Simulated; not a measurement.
# Predicting a coupling of CsNiCl3 from a short series in U

One exchange coupling of CsNiCl3 was computed for several values of U. Fit a simple law to all rows but one, and predict the row left out.

Main program and level: unnamed code; PBEsol with U = 6 eV on Ni d; plane-wave spin-polarised DFT, collinear, default PAW files, exchange couplings from one run's states.

**1. The structure**

Symmetry: P6_3/mmc, No. 194, hexagonal system. Conventional cell: a = 7.118 Å, b = 7.118 Å, c = 5.909 Å, α = 90.00°, β = 90.00°, γ = 120.00°. Cs has 12 Cl at 3.56 to 3.69 Å nearest. Ni has 6 Cl at 2.41 Å nearest. Nearest to Cl lie 2 Ni at 2.41 Å and 4 Cs at 3.56 to 3.69 Å. Farther neighbours and most contacts between anions are not listed.

**2. The reference run**

Contents of input.yaml:

```yaml
crystal:
  lattice:
    - [7.1185, 0.0, 0.0]
    - [-3.55925, 6.1648018368, 0.0]
    - [0.0, 0.0, 5.9085]
  atoms:
    - { symbol: Cs, position: [0.3333333333, 0.6666666667, 0.75] }
    - { symbol: Cs, position: [0.6666666667, 0.3333333333, 0.25] }
    - { symbol: Ni, position: [0.0, 0.0, 0.0], spin: 1.6 }
    - { symbol: Ni, position: [0.0, 0.0, 0.5], spin: -1.6 }
    - { symbol: Cl, position: [0.15432, 0.30864, 0.25] }
    - { symbol: Cl, position: [0.84568, 0.15432, 0.75] }
    - { symbol: Cl, position: [0.69136, 0.84568, 0.25] }
    - { symbol: Cl, position: [0.84568, 0.69136, 0.75] }
    - { symbol: Cl, position: [0.15432, 0.84568, 0.25] }
    - { symbol: Cl, position: [0.30864, 0.15432, 0.75] }
magnetization:
  spin_polarized: true
kpoints:
  mp_grid: { grid: [6, 6, 6] }
  band_path:
    path:
      - [0.0, 0.0, 0.0]
      - [0.5, 0.0, 0.0]
      - [0.3333333333, 0.3333333333, 0.0]
      - [0.0, 0.0, 0.0]
      - [0.0, 0.0, 0.5]
      - [0.5, 0.0, 0.5]
      - [0.3333333333, 0.3333333333, 0.5]
    npoints: 11
hamiltonian:
  xc: pbesol
  hubbard:
    sites: [{ species: Ni, l: d, u_eff: 6.0, starting_ns: occupation_matrices }]
scf:
  occupations: { method: fermi_dirac, width: 0.05 }
  lower_state_search: "off"
output:
  write_bands: true
  eigenstates:
    nscf_kmesh: { grid: [6, 6, 6] }
    top_band: c72
    exchange_couplings: { magnetic: [{ species: Ni }] }
checkpoint:
  read: ground.run
```

Command:

```console
dft run input.yaml --threads 8 --pin off --max-ram 16384MiB --backend cpu --events-out ev --progress --plain --runs-dir out
```

Numbers of over 12 decimals in the logs are rounded to 6 here.

What it wrote:

```text
[...]
k-point 0 ↑: bands = [... 44 lower, 3.3073, 3.6059, 3.6369, 3.6369, 6.8986, 6.8986, 8.8307, 9.9098, ... 8 higher]
  k-point 1 ↑: bands = [... 44 lower, 3.3326, 3.5530, 3.6351, 3.6351, 6.8976, 6.8976, 9.1604, 9.5599, ... 8 higher]
  k-point 2 ↑: bands = [... 44 lower, 3.3621, 3.4138, 3.5936, 3.5936, 6.8940, 6.8940, 9.3995, 9.9093, ... 8 higher]
  k-point 33 ↓: bands = [... 44 lower, 3.1451, 3.1451, 3.3680, 3.3680, 6.7931, 6.7931, 10.3277, 10.5329, ... 8 higher]
Occupation matrices written to <dir>
[key lines of the parts left out:]
SCF converged after 18 iterations
Magnetization: 0.0000 μB (48.0000 up, 48.0000 down)
Free energy (F): -29156.026819 eV
Fermi energy:    5.199607 eV
```

Run time: 8.6 min. Hardware: 8 threads of Arm Neoverse N1, shared host; peak memory 3.6 GiB.

The state is antiferromagnetic, the couplings are taken by the formula for constrained moments, and E = −Σ J_ij e_i·e_j over ordered pairs of unit vectors. The series follows the Ni–Ni pairs at 2.95 Å that are the strongest in this run. The other runs read the same saved state with another U_eff and converge it again.

**3. The series**

| U (eV) | J (meV) | mean-field temperature (K) | largest moment (μB) | cheapest rotation on the mesh | gap |
| --- | --- | --- | --- | --- | --- |
| 0 | -1.349 | 28.7 | 1.43 | negative | open |
| 3.6 | ? | ? | ? | ? | ? |
| 6 | -1.134 | 19.3 | 1.65 | negative | open |
| 8.4 | -0.9912 | 16.3 | 1.73 | negative | open |

The cheapest rotation is the lowest energy of a small turn of the moments; a negative one marks a state that is not the lowest by its couplings. Wanted: J at U = 3.6 eV.

**4. The fit**

As a first guess: antiferromagnetic exchange by virtual hops, direct or through an anion, goes as t²/(U + Δ) in its simplest form, with a hopping t and an offset Δ that U does not change. Then 1/|J| is a straight line in U: 1/|J| = a + b U.

| x = U | y = 1/\|J\| | x − x̄ | y − ȳ | fit |
| --- | --- | --- | --- | --- |
| 0 | 0.7413 | -4.8 | -0.136 | 0.7322 |
| 6 | 0.8818 | 1.20 | 0.00450 | 0.9136 |
| 8.4 | 1.009 | 3.60 | 0.132 | 0.9862 |

With x̄ = 4.8 and ȳ = 0.8773, least squares gives b = Σ(x − x̄)(y − ȳ)/Σ(x − x̄)² = 0.03023 and a = ȳ − b x̄ = 0.7322. At x = 3.6 the line gives y = 0.8411, so J = -1.19 meV.

**5. Outcome**

```json
{
  "J predicted by the fit": "-1.19 meV",
  "J of the withheld run": "-1.26 meV",
  "mean-field temperature of the withheld run": "22.5 K",
  "largest moment of the withheld run": "1.57 μB",
  "its cheapest rotation and gap": "negative, open"
}
```

**Reading.** The fit predicts -1.19 meV, and the withheld run gave -1.26 meV: a miss of 5.5 %. The line holds the rows used within 4 % of J. No offset Δ is read from this fit. A straight line in J itself holds these rows as well or better (within 3 %), so the series does not single out the hopping form. In 4 of the 4 runs the program gave no Tyablikov temperature (state not lowest). In every row the state is not the lowest by its own couplings, so another order may lie lower. Where the cheapest rotation is negative the state is not the lowest by its own couplings, or nearly so, and the mean-field temperature can be that of another order; the fit is made on J alone.

What this leaves open: Temperatures are mean-field values for classical spins, which lie above the model's own transition. Against total energies, these couplings put the other orders at 2.6 meV («antiferro q=(0,0,1/2) +−+−», self-consistent 2.2) and 4.9 meV («ferro ++», self-consistent 4.2) a magnetic atom above «antiferro +−» (free energies at a smearing of 0.05 eV; pairs out to 11.4 Å, the last 1 Å of which moves the sums by up to 0.092 meV; q in fractions of the reciprocal vectors of the smallest cell). The cell is a database entry; whether it is the phase that this substance takes at low temperature was not checked, so the results belong to this structure alone. The program's own search for lower states was off in the run that this rests on.

[Logs and program files are shortened in this print: banners, set-up blocks, solver, clock and traceback lines can be left out without a mark of their own.]

[Logs are printed without paths, hosts, clocks, repeated set-up lines and the standing remarks that a program may print on its own settings, such as how far it seeks lower states.]

[Hosts, paths, dates, database ids (printed as entryN), source tags and the programs' standing remarks are cut or masked in the printed files.]

[Where a cell is said to come from a database of computed structures, the database is the Materials Project.]
